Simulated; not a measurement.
# Charge state +1 of Nb_Be in BeH2 (Ibam)

Wanted: the geometry of Nb_Be at charge +1 in BeH2 (Ibam), and the states that it brings. We take a cell of 72 host atoms with 1 Be taken out and 1 Nb put in.

Calculated with an electronic-structure code; plane-wave PAW DFT, PBEsol; relaxation and single points of a defect supercell at fixed charge in a uniform background.

## 1. Set-up

The cell holds 72 atoms: 23 Be, 1 Nb and 48 H. Cell: a = 11.555 Å, b = 8.530 Å, c = 9.625 Å, α = 78.8°, β = 46.4°, γ = 54.8°. It derives from BeH2 (space group Ibam). Nearest the centre at fractional (0.125, 0.625, 0.875): Nb5 at 0.00 Å, H28 at 1.44 Å, H33 at 1.44 Å, H65 at 1.44 Å, H37 at 1.44 Å, Be13 at 2.44 Å, Be10 at 2.44 Å, Be20 at 2.44 Å. The cell carries charge +1.

Known beforehand: the electronic dielectric constant, (3.63, 3.74, 3.59), and the static one, (4.37, 5.16, 5.26), from a response run on this crystal (DFPT, PBEsol) at that run's own cell.

The cell's shortest repeat is 8.0 Å.

The total moment is held at 2 μB.

## 2. Geometry, PBEsol

Random displacements of about 0.05 Å break the site symmetry at the start, so that the relaxation can reach a distorted minimum if there is one. Forces are taken at one point at (¼, ¼, ¼). The cell holds 1 electron fewer than the neutral one, with a uniform background that keeps it neutral on the whole. The moment is locked at 2 μB to get this spin state; other moments, where tried, are runs of their own.

Input file qp1_M2.relax/input.yaml:

```yaml
crystal:
  lattice:
    - [0.0, 8.75735955, 7.53777216]
    - [3.99332615, 0.0, 7.53777216]
    - [3.99332615, 8.75735955, 0.0]
  atoms:
    - { symbol: Be, position: [0.125, 0.625, 0.375] }
    - { symbol: Be, position: [0.375, 0.875, 0.625] }
    - { symbol: Be, position: [0.625, 0.125, 0.875] }
    - { symbol: Be, position: [0.875, 0.375, 0.125] }
    - { symbol: Nb, position: [0.125, 0.625, 0.875], spin: 2.0 }
    - { symbol: Be, position: [0.375, 0.875, 0.125] }
    - { symbol: Be, position: [0.625, 0.125, 0.375] }
    - { symbol: Be, position: [0.875, 0.375, 0.625] }
    - { symbol: Be, position: [0.02468412, 0.47531588, 0.64340939] }
    - { symbol: Be, position: [0.27468412, 0.72531588, 0.89340939] }
    - { symbol: Be, position: [0.52468412, 0.97531588, 0.14340939] }
    - { symbol: Be, position: [0.77468412, 0.22531588, 0.39340939] }
    - { symbol: Be, position: [0.14340939, 0.35659061, 0.02468412] }
    - { symbol: Be, position: [0.39340939, 0.60659061, 0.27468412] }
    - { symbol: Be, position: [0.64340939, 0.85659061, 0.52468412] }
    - { symbol: Be, position: [0.89340939, 0.10659061, 0.77468412] }
    - { symbol: Be, position: [0.10659061, 0.89340939, 0.22531588] }
    - { symbol: Be, position: [0.35659061, 0.14340939, 0.47531588] }
    - { symbol: Be, position: [0.60659061, 0.39340939, 0.72531588] }
    - { symbol: Be, position: [0.85659061, 0.64340939, 0.97531588] }
    - { symbol: Be, position: [0.22531588, 0.77468412, 0.60659061] }
    - { symbol: Be, position: [0.47531588, 0.02468412, 0.85659061] }
    - { symbol: Be, position: [0.72531588, 0.27468412, 0.10659061] }
    - { symbol: Be, position: [0.97531588, 0.52468412, 0.35659061] }
    - { symbol: H, position: [0.16190418, 0.99209117, 0.24854513] }
    - { symbol: H, position: [0.41190418, 0.24209117, 0.49854513] }
    - { symbol: H, position: [0.66190418, 0.49209117, 0.74854513] }
    - { symbol: H, position: [0.91190418, 0.74209117, 0.99854513] }
    - { symbol: H, position: [0.00790883, 0.83809582, 0.40254049] }
    - { symbol: H, position: [0.25790883, 0.08809582, 0.65254049] }
    - { symbol: H, position: [0.50790883, 0.33809582, 0.90254049] }
    - { symbol: H, position: [0.75790883, 0.58809582, 0.15254049] }
    - { symbol: H, position: [0.24854513, 0.59745951, 0.66190418] }
    - { symbol: H, position: [0.49854513, 0.84745951, 0.91190418] }
    - { symbol: H, position: [0.74854513, 0.09745951, 0.16190418] }
    - { symbol: H, position: [0.99854513, 0.34745951, 0.41190418] }
    - { symbol: H, position: [0.09745951, 0.74854513, 0.99209117] }
    - { symbol: H, position: [0.34745951, 0.99854513, 0.24209117] }
    - { symbol: H, position: [0.59745951, 0.24854513, 0.49209117] }
    - { symbol: H, position: [0.84745951, 0.49854513, 0.74209117] }
    - { symbol: H, position: [0.21958051, 0.78041949, 0.46069034] }
    - { symbol: H, position: [0.46958051, 0.03041949, 0.71069034] }
    - { symbol: H, position: [0.71958051, 0.28041949, 0.96069034] }
    - { symbol: H, position: [0.96958051, 0.53041949, 0.21069034] }
    - { symbol: H, position: [0.21069034, 0.28930966, 0.46958051] }
    - { symbol: H, position: [0.46069034, 0.53930966, 0.71958051] }
    - { symbol: H, position: [0.71069034, 0.78930966, 0.96958051] }
    - { symbol: H, position: [0.96069034, 0.03930966, 0.21958051] }
    - { symbol: H, position: [0.03041949, 0.46958051, 0.78930966] }
    - { symbol: H, position: [0.28041949, 0.71958051, 0.03930966] }
    - { symbol: H, position: [0.53041949, 0.96958051, 0.28930966] }
    - { symbol: H, position: [0.78041949, 0.21958051, 0.53930966] }
    - { symbol: H, position: [0.03930966, 0.96069034, 0.78041949] }
    - { symbol: H, position: [0.28930966, 0.21069034, 0.03041949] }
    - { symbol: H, position: [0.53930966, 0.46069034, 0.28041949] }
    - { symbol: H, position: [0.78930966, 0.71069034, 0.53041949] }
    - { symbol: H, position: [0.15254049, 0.50145487, 0.25790883] }
    - { symbol: H, position: [0.40254049, 0.75145487, 0.50790883] }
    - { symbol: H, position: [0.65254049, 0.00145487, 0.75790883] }
    - { symbol: H, position: [0.90254049, 0.25145487, 0.00790883] }
    - { symbol: H, position: [0.00145487, 0.65254049, 0.58809582] }
    - { symbol: H, position: [0.25145487, 0.90254049, 0.83809582] }
    - { symbol: H, position: [0.50145487, 0.15254049, 0.08809582] }
    - { symbol: H, position: [0.75145487, 0.40254049, 0.33809582] }
    - { symbol: H, position: [0.24209117, 0.41190418, 0.84745951] }
    - { symbol: H, position: [0.49209117, 0.66190418, 0.09745951] }
    - { symbol: H, position: [0.74209117, 0.91190418, 0.34745951] }
    - { symbol: H, position: [0.99209117, 0.16190418, 0.59745951] }
    - { symbol: H, position: [0.08809582, 0.25790883, 0.00145487] }
    - { symbol: H, position: [0.33809582, 0.50790883, 0.25145487] }
    - { symbol: H, position: [0.58809582, 0.75790883, 0.50145487] }
    - { symbol: H, position: [0.83809582, 0.00790883, 0.75145487] }
  host:
    repeats: [1, 1, 1]
    atoms:
      - { symbol: Be, position: [0.125, 0.625, 0.375] }
      - { symbol: Be, position: [0.375, 0.875, 0.625] }
      # ... 70 more atoms of the perfect host
total_charge: 1
basis:
  ecutwfc: 420
  xc_grid: 2
hamiltonian:
  xc: pbesol
kpoints:
  mp_grid: { grid: [1, 1, 1], shift: [0.25, 0.25, 0.25] }
magnetization:
  spin_polarized: true
  initial_magnetization: 2
  spin_locking: { lock_magnetization: hard }
scf:
  occupations: { method: fixed }
  max_iter: 100
output:
  forces: true
  charged_corrections:
    epsilon: [3.63, 3.74, 3.59]
    static_epsilon: [4.37, 5.16, 5.26]
    defect_position: [0.125, 0.625, 0.875]
relax:
  f_tol: 0.02
  max_steps: 80
  random_displacement: { amplitude: 0.05, seed: 7747 }
checkpoint:
  write: "../qp1_M2.relax.run"
  compress: false
  write_wavefunctions: true
  write_every: 100000
```

Launch:

```bash
$ dft run input.yaml --threads 4 --pin off --max-ram 7536MiB --backend cpu --events-out ev --progress --plain --runs-dir out
```

Numbers of over 12 decimals in the logs are rounded to 6 here.

The log of the run:

```text
[... repeated set-up lines and file paths are left out, and long positions are rounded to six places ...]
Engine: dft, aarch64-unknown-linux-gnu
Pseudopotentials: kind: paw
Pseudopotential: Be, paw, valence charge 2, recommended cutoff 420 eV (normal), Be.paw
Pseudopotential: Nb, paw, valence charge 13, recommended cutoff 420 eV (normal), Nb.paw
Pseudopotential: H, paw, valence charge 1, recommended cutoff 420 eV (normal), H.paw
Functional definition: PBEsol
  exchange = pbesol_x
  correlation = pbesol_c
Crystal: 72 atoms, lattice volume = 527.207 Å³
Basis set: ecut = 420 eV, 10305 PW (Γ), exchange–correlation on 160×120×144 points (8 copies of the dense FFT grid, shifted against one another)
Bands: 126, of which v1, the nominal top of the filled ones, is band 53 counted from 1 (52 counted from 0)
Symmetry: 1 space group operations
k-points: 1
Non-local potential: Be, projectors of the file, l = 0: 2, l = 1: 2, l = 2: 1
Non-local potential: Nb, projectors of the file, l = 0: 3, l = 1: 2, l = 2: 2, l = 3: 1
Non-local potential: H, projectors of the file, l = 0: 2, l = 1: 1
PAW form: soft (Blöchl's): semilocal exchange-correlation on the pseudo side does not see the compensation charge
PAW frozen core: Be, regenerated for the run's functional, and the local potential with it (the file was generated under x = pbe(κ = 0.804, μ = 0.219515), c = pbe(β = 0.066725))
PAW frozen core: Nb, regenerated for the run's functional, and the local potential with it (the file was generated under x = pbe(κ = 0.804, μ = 0.219515), c = pbe(β = 0.066725))
PAW one-centre angular grid: Be, 110 points (default); XC on 64 Gauss nodes
PAW one-centre angular grid: Nb, 590 points (default); XC on 64 Gauss nodes
PAW one-centre angular grid: H, 110 points (default); XC on 64 Gauss nodes
Initial density: superposition of atomic densities (chi_scale 0.1, normalization cell, long waves kept (reshape's long-wave potential 0.03 eV rms))
Starting moments: Σ|m| = 2 μB on 1 of 72 sites
Initial wavefunctions: pseudopotential atomic-orbital guess
Functional: x = pbesol(κ = 0.804, μ = 0.123457), c = pbesol(β = 0.046)
SCF iter   1: F=—  HF=-7332.984735 eV  |F-HF|=—  |Δ(HF+E_count)|=         —  Δρ=4.77e-2 (↑4.77e-2 ↓4.66e-2)  dr2=3.76e1  dr2_m=6.33e-1  M=2.000 μB ∫|m|=2.049 μB  β_m=0.30  ethr=3.10e-3  ⟨swp⟩=5.5  Hψ=952  notcnv=0  defer=140
preconditioner: auto → Resta (q_TF=auto, 2.088 Å⁻¹)  ε∞=2.6  [insulator: Δε(μ)=1.362 eV  Ē_g=12.466 eV  n_scr=78 (ndim 8)  ℏωp=16.0 eV  f_vac=0.000  ε∞_Penn≈2.6]
spin=Collinear: Resta preconditioning applied to the charge; magnetization (m = ρ↑ − ρ↓) channel mixes plain (no charge-response kernel on spin).
SCF iter   2: F=—  HF=-7326.423647 eV  |F-HF|=—  |Δ(HF+E_count)|=    6.56e0  Δρ=3.26e-2 (↑3.26e-2 ↓3.25e-2)  dr2=1.85e1  dr2_m=3.09e-1  M=2.000 μB ∫|m|=2.061 μB  β_m=0.64  ethr=3.10e-3  ⟨swp⟩=3.0  Hψ=372  notcnv=0  defer=142
SCF iter   3: F=—  HF=-7320.273175 eV  |F-HF|=—  |Δ(HF+E_count)|=    6.15e0  Δρ=4.33e-3 (↑4.33e-3 ↓2.55e-3)  dr2=3.66e-1  dr2_m=9.26e-3  M=2.000 μB ∫|m|=2.089 μB  β_m=0.59  ethr=3.10e-3  ⟨swp⟩=2.0  Hψ=301  notcnv=0  defer=138
SCF iter   4: F=—  HF=-7320.239106 eV  |F-HF|=—  |Δ(HF+E_count)|=   3.41e-2  Δρ=1.59e-3 (↑1.57e-3 ↓1.59e-3)  dr2=3.58e-2  dr2_m=4.17e-4  M=2.000 μB ∫|m|=2.095 μB  β_m=0.79  ethr=3.45e-4  ⟨swp⟩=3.0  Hψ=306  notcnv=0  defer=142
SCF iter   5: F=—  HF=-7320.264921 eV  |F-HF|=—  |Δ(HF+E_count)|=   2.58e-2  Δρ=3.36e-4 (↑3.36e-4 ↓3.11e-4)  dr2=3.05e-3  dr2_m=9.27e-6  M=2.000 μB ∫|m|=2.095 μB  β_m=0.80  ethr=3.38e-5  ⟨swp⟩=2.0  Hψ=293  notcnv=0  defer=142
SCF iter   6: F=—  HF=-7320.265571 eV  |F-HF|=—  |Δ(HF+E_count)|=   6.50e-4  Δρ=6.79e-5 (↑5.82e-5 ↓6.79e-5)  dr2=8.48e-5  dr2_m=1.41e-6  M=2.000 μB ∫|m|=2.096 μB  β_m=0.90  ethr=2.88e-6  ⟨swp⟩=2.0  Hψ=265  notcnv=0  defer=142
SCF iter   7: F=—  HF=-7320.265722 eV  |F-HF|=—  |Δ(HF+E_count)|=   1.51e-4  Δρ=1.86e-5 (↑1.86e-5 ↓1.48e-5)  dr2=9.90e-6  dr2_m=1.79e-7  M=2.000 μB ∫|m|=2.096 μB  β_m=0.85  ethr=9.43e-9  ⟨swp⟩=4.5  Hψ=572  notcnv=0
SCF iter   8: F=-7320.265725 eV  HF=-7320.265724 eV  |F-HF|=1.10e-7  |Δ(HF+E_count)|=   2.24e-6  Δρ=4.45e-6 (↑4.45e-6 ↓3.77e-6)  dr2=4.26e-7  dr2_m=6.34e-9  M=2.000 μB ∫|m|=2.096 μB  ethr=9.34e-9  ⟨swp⟩=4.0  Hψ=516  notcnv=0
SCF 1 converged in 8 iterations: F = -7320.265725 eV  dr2 = 4.26e-7
  greatest PAW one-centre occupation: 0.998 electrons in one spin orbital (limit 2), on the Nb atom at site 4 (counted from 0), in its partial waves of l = 0
relax step   1: F+E_penalty+E_count = -7320.26572455 eV  Δ(F+E_penalty+E_count) = +0.000e0 eV  max|allowed force component| = 6.831e0 eV/Å  Δτ_max = 0.0000 Å  (8 SCF iters, dr2 threshold 1.00e-5 eV, accepted)
[... the SCF cycles and remarks between the steps are left out from here to the last step ...]
relax step   2: F+E_penalty+E_count = -7325.07892927 eV  Δ(F+E_penalty+E_count) = -4.813e0 eV  max|allowed force component| = 2.316e0 eV/Å  Δτ_max = 0.1949 Å  (6 SCF iters, dr2 threshold 1.00e-4 eV, accepted)
relax step   3: F+E_penalty+E_count = -7326.81267405 eV  Δ(F+E_penalty+E_count) = -1.734e0 eV  max|allowed force component| = 3.917e-1 eV/Å  Δτ_max = 0.1946 Å  (5 SCF iters, dr2 threshold 1.00e-4 eV, accepted)
relax step   4: F+E_penalty+E_count = -7326.96296621 eV  Δ(F+E_penalty+E_count) = -1.503e-1 eV  max|allowed force component| = 1.356e-1 eV/Å  Δτ_max = 0.2000 Å  (6 SCF iters, dr2 threshold 9.59e-6 eV, accepted)
relax step   5: F+E_penalty+E_count = -7326.96273441 eV  Δ(F+E_penalty+E_count) = +2.318e-4 eV  max|allowed force component| = 1.973e-1 eV/Å  Δτ_max = 0.1106 Å  (7 SCF iters, dr2 threshold 1.15e-6 eV, rejected (line search))
relax step   6: F+E_penalty+E_count = -7326.98390353 eV  Δ(F+E_penalty+E_count) = -2.094e-2 eV  max|allowed force component| = 5.163e-2 eV/Å  Δτ_max = 0.0538 Å  (7 SCF iters, accepted)
SCF iter   1: F=—  HF=-7326.985524 eV  |F-HF|=—  |Δ(HF+E_count)|=         —  Δρ=6.49e-4 (↑6.49e-4 ↓5.73e-4)  dr2=3.94e-3  dr2_m=5.71e-4  M=2.000 μB ∫|m|=2.167 μB  β_m=0.30  ethr=4.29e-5  ⟨swp⟩=5.0  Hψ=449  notcnv=0  defer=142
SCF iter   2: F=—  HF=-7326.985193 eV  |F-HF|=—  |Δ(HF+E_count)|=   3.31e-4  Δρ=4.60e-4 (↑4.60e-4 ↓4.13e-4)  dr2=1.81e-3  dr2_m=3.07e-4  M=2.000 μB ∫|m|=2.167 μB  β_m=0.63  ethr=3.72e-6  ⟨swp⟩=1.0  Hψ=268  notcnv=0  defer=141
SCF iter   3: F=—  HF=-7326.985038 eV  |F-HF|=—  |Δ(HF+E_count)|=   1.55e-4  Δρ=6.10e-5 (↑6.10e-5 ↓4.90e-5)  dr2=8.95e-5  dr2_m=4.87e-6  M=2.000 μB ∫|m|=2.167 μB  β_m=0.58  ethr=1.71e-6  ⟨swp⟩=2.0  Hψ=225  notcnv=0  defer=139
SCF iter   4: F=—  HF=-7326.985037 eV  |F-HF|=—  |Δ(HF+E_count)|=   1.54e-6  Δρ=2.02e-5 (↑2.02e-5 ↓1.69e-5)  dr2=4.73e-6  dr2_m=9.11e-7  M=2.000 μB ∫|m|=2.167 μB  β_m=0.68  ethr=8.45e-8  ⟨swp⟩=2.0  Hψ=220  notcnv=0  defer=135
SCF iter   5: F=—  HF=-7326.985037 eV  |F-HF|=—  |Δ(HF+E_count)|=   5.19e-7  Δρ=4.27e-6 (↑4.27e-6 ↓3.34e-6)  dr2=1.52e-7  dr2_m=3.64e-8  M=2.000 μB ∫|m|=2.167 μB  β_m=0.77  ethr=4.46e-9  ⟨swp⟩=2.0  Hψ=222  notcnv=0  defer=135
SCF iter   6: F=-7326.985037 eV  HF=-7326.985037 eV  |F-HF|=9.42e-9  |Δ(HF+E_count)|=   1.14e-7  Δρ=9.21e-7 (↑9.21e-7 ↓8.64e-7)  dr2=1.19e-8  dr2_m=1.46e-9  M=2.000 μB ∫|m|=2.167 μB  ethr=9.43e-11  ⟨swp⟩=3.5  Hψ=474  notcnv=0
SCF 7 converged in 6 iterations: F = -7326.985037 eV  dr2 = 1.19e-8
relax step   7: F+E_penalty+E_count = -7326.98503732 eV  Δ(F+E_penalty+E_count) = -1.134e-3 eV  max|allowed force component| = 1.188e-2 eV/Å  Δτ_max = 0.0140 Å  (6 SCF iters, accepted)
NSCF: frozen V_eff on 1 k-points
the band table was solved once a step of the walk had ended and its energy, with any forces and stress, was formed, with the checks that follow a solve (1672 applications of the Hamiltonian). They found nothing against the state; [...]
SCF converged after 6 iterations
Stability checked in part: among states of this total moment the steps that led to this state did not find it unstable. No probe was made; neither looks for a lower state of another moment (fixed_total_moment; see scf.lower_state_search)
Magnetization: 2.0000 μB (54.0000 up, 52.0000 down)
Absolute magnetization: 2.1681 μB (∫|ρ↑−ρ↓|, with the PAW one-centre terms)
Spin contamination: 0.0092 ħ² per cell (⟨S²⟩ above its minimum at these occupations)
Per-site moments (μB) at R_I (Å): [(0.000251095, 0.590299), (0.00052745, 0.590158), (9.048637113709054e-5, 0.590236), [... 69 left out ...]
Free energy (F): -7326.985037 eV
Harris-Foulkes:  -7326.985037 eV  (|F-HF|=9.42e-9)
Internal energy: -7326.985037 eV  (E = F + TS)
E sigma→0 (E₀):  -7326.985037 eV
Fermi energy:    1.783044 (↑ 1.783044, ↓ -0.494714) eV
--- Per-component energies (eV) ---
  E_band       = -554.344237
  E_kinetic    = 1496.465858
  E_local      = -2679.987517  (includes V_loc(G=0)·N_el)
  E_nonlocal   = 301.054364
  E_hartree    = 857.249045
  E_xc         = -1028.194601
  E_vxc        = -1215.117466  (∫ρ·V_xc dr)
  E_paw        = -4358.507412  (= ΣΔE_a)
  E_vpaw       = -171.197463  (= ΣTr[D̂ρ^β])
  E_aug_tail   = -0.060556  (compensation charges beyond the density's cutoff)
  E_ewald      = -1915.412147
  E_core_change = 0.407930  (= ΣΔE_core)
  E_smearing   = -0.000000  (= −TS)
  E_closure    = 0.000000  (closes the sum)
  E_deformation_potential = 9.718911  (in the stress; not in F)
  Σ components = -7326.985037   (vs F -7326.985037, Δ=0.00e0)
--- Forces (eV/Å), atoms counted from 1 ---
  atom   1  Be     0.00154943     0.00092781    -0.00369664
  atom   2  Be    -0.00174024    -0.00570775    -0.00395264
  [... 2 atoms left out ...]
  atom   5  Nb     0.00256559     0.00229637    -0.01122995
  [... 4 atoms left out ...]
  atom  10  Be     0.01130969     0.00014052     0.00326093
  [... 2 atoms left out ...]
  atom  13  Be    -0.00544406    -0.00337281    -0.00181110
  [... 6 atoms left out ...]
  atom  20  Be    -0.00230099     0.00024230     0.00523511
  atom  21  Be     0.00034262     0.00084712    -0.00526577
  [... 6 atoms left out ...]
  atom  28  H      0.00755678    -0.00181720    -0.00799389
  [... 4 atoms left out ...]
  atom  33  H     -0.01187568    -0.00332612     0.01123919
  [... 3 atoms left out ...]
  atom  37  H     -0.00400015     0.00087146     0.00081162
  [... 6 atoms left out ...]
  atom  44  H      0.00389427    -0.00254231     0.00652956
  [... 20 atoms left out ...]
  atom  65  H     -0.00282952     0.00372661     0.00328210
  [... 7 atoms left out ...]
  max |Σ_I F_I| component: 2.97e-5 eV/Å
--- Charged-cell corrections in eV (Makov–Payne, q = +1.000 e, ε = [4.370, 5.160, 5.260]) ---
  F (periodic)     = -7326.985037  (uncorrected; the corrections below are reported, never added to it)
  E_corr1          = +0.519439  (monopole, q²α_M/2ε̄L, of the cell on which ε is isotropic)
  F Makov-Payne    = -7326.465598  (F + E_corr1; no measured alignment; for a localised charge, not one spread in a band: unchecked)
  no potential alignment in this run, which stands beside a crystal: run the host's input off dft write-host-input, and read the two finished runs by dft place-levels (neither reads a slab, a wire or a sheet, whose cell leaves a vacuum)
--- Band table (eV) ---
  k-point 0 ↑: bands = ["-53.4329", "-29.6846", "-29.6301", "-29.5976", [... 118 left out ...] "12.8273", "12.9583", "13.0212", "13.1143"]
  k-point 0 ↓: bands = ["-52.5951", "-28.7472", "-28.6597", "-28.6390", [... 118 left out ...] "12.9101", "13.0215", "13.0653", "13.1775"]
--- Relaxed structure (7 steps of the walk, 6 accepted, 0 SCFs on fresh bases) ---
  F+E_penalty+E_count = -7326.98503732 eV   max|allowed force component| = 1.188e-2 eV/Å
  atoms:
    - { symbol: Be, position: [0.126925, 0.628451, 0.371954] }
    - { symbol: Be, position: [0.380986, 0.878201, 0.618224] }
    [... 2 atoms left out ...]
    - { symbol: Nb, position: [0.123718, 0.626050, 0.874743] }
    [... 4 atoms left out ...]
    - { symbol: Be, position: [0.272497, 0.745347, 0.904374] }
    [... 2 atoms left out ...]
    - { symbol: Be, position: [0.155965, 0.326046, 0.020285] }
    [... 6 atoms left out ...]
    - { symbol: Be, position: [0.824742, 0.659349, 0.999065] }
    - { symbol: Be, position: [0.248150, 0.767545, 0.575277] }
    [... 6 atoms left out ...]
    - { symbol: H, position: [0.849798, 0.784317, 1.043571] }
    [... 4 atoms left out ...]
    - { symbol: H, position: [0.292232, 0.573256, 0.600990] }
    [... 3 atoms left out ...]
    - { symbol: H, position: [0.078123, 0.791479, 1.028363] }
    [... 6 atoms left out ...]
    - { symbol: H, position: [1.007520, 0.535046, 0.165869] }
    [... 20 atoms left out ...]
    - { symbol: H, position: [0.277966, 0.351998, 0.826457] }
    [... 7 atoms left out ...]
```

It took 41 s on 4 threads of Arm Neoverse V1, shared host; peak memory 1.1 GiB.

The steps of the relaxation:

```
step  energy less that of the first step (eV)  largest force component (eV/Å)
   1                                   0.0000                          6.8307
   2                                  -4.8132                          2.3161
   3                                  -6.5469                          0.3917
   4                                  -6.6972                          0.1356
   5                                  -6.6970                          0.1973
   6                                  -6.7182                          0.0516
   7                                  -6.7193                          0.0119
```

Relaxation step 5 was tried and not accepted.

The atoms that moved most (Å, from the sites as typed, ahead of the random displacement, the mean shift of all atoms taken out):

```csv
atom,dx,dy,dz,length
H49,0.182,0.078,0.368,0.418
H28,0.351,-0.151,-0.151,0.411
H53,-0.170,0.082,-0.361,0.407
H33,-0.337,-0.153,0.146,0.398
H37,0.319,0.146,0.177,0.393
H65,-0.320,0.128,-0.182,0.390
H44,-0.158,-0.062,0.320,0.362
H46,0.146,-0.061,-0.317,0.355
```

The largest force component ends at 0.0119 eV/Å, within the tolerance of 0.02 eV/Å. The energy fell by 6.72 eV, counted from the randomly displaced start.

Neighbours of Nb5 at the end:

| atom | distance (Å) |
| --- | --- |
| H33 | 1.820 |
| H28 | 1.820 |
| H65 | 1.826 |
| H37 | 1.826 |
| H49 | 2.262 |
| H53 | 2.268 |
| H44 | 2.329 |
| H46 | 2.344 |

(Continued in part 2 of 2.)

[Logs are printed without paths, hosts, clocks, repeated set-up lines and the standing remarks that a program may print on its own settings, such as how far it seeks lower states.]

[Hosts, paths, dates, database ids (printed as entryN), source tags and the programs' standing remarks are cut or masked in the printed files.]

[A defect's name tells the site on which it was built; relaxed atoms can leave that site.]

[For some hosts the program warned that the k-mesh of the response run may be too coarse for force constants and the static dielectric constant; such warnings are not shown here.]
